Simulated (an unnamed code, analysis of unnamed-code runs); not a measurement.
**K2PdCl4 (P4/mmm), nudged elastic band: K_i hop between interstitial places (q = +1)**

The cell holds 43 atoms: 13 K, 6 Pd and 24 Cl. Its edges and angles: a = 9.890 Å, b = 9.890 Å, c = 12.264 Å, α = 90.0°, β = 90.0°, γ = 90.0°. It derives from K2PdCl4 (space group P4/mmm). Nearest the centre at fractional (0.083, 0.967, 0.167): K43 at 1.12 Å, Pd5 at 2.51 Å, Pd19 at 2.51 Å, Cl9 at 2.77 Å, Cl23 at 2.77 Å, Cl7 at 3.15 Å, Cl21 at 3.15 Å, K3 at 3.27 Å. The cell carries charge +1.

| Quantity | Value |
| --- | --- |
| method | plane-wave PAW DFT, PBEsol; relaxation of all atoms of a defect supercell at fixed charge in a uniform background (and 1 further level or step) |
| program | unnamed code |
| settings of one run | cutoff 420 eV, 1×1×1 k-mesh, hop length ideal 1.76621 Å |
| cost | 3 runs, 6.7 min in all on 4 threads of Arm Neoverse V2, shared host (the runs of this entry) |
| notes | The cell carries charge +1 in a uniform background. One k-point samples the zone, so gaps and level spacings can miss the band edges. Limits: sampling at the zone centre alone can move energies of charged and open-shell states by tenths of an eV or more in cells of this size; spin–orbit coupling, which can matter with heavy atoms, is left out. |
| barrier forward | 0.04 eV |
| barrier backward | 0.04 eV |
| end less start | 0.00 eV |
| hop length | 2.71 Å |
| band iterations, as the log counts them | 17 |

The top of the band lies 0.04 eV above the start and 0.04 eV above the end, which are alike in energy and neighbours. The order of the top as a saddle was not checked for all atoms, so a bent path could be lower.

[Hosts, paths, dates, database ids (printed as entryN), source tags and the programs' standing remarks are cut or masked in the printed files.]
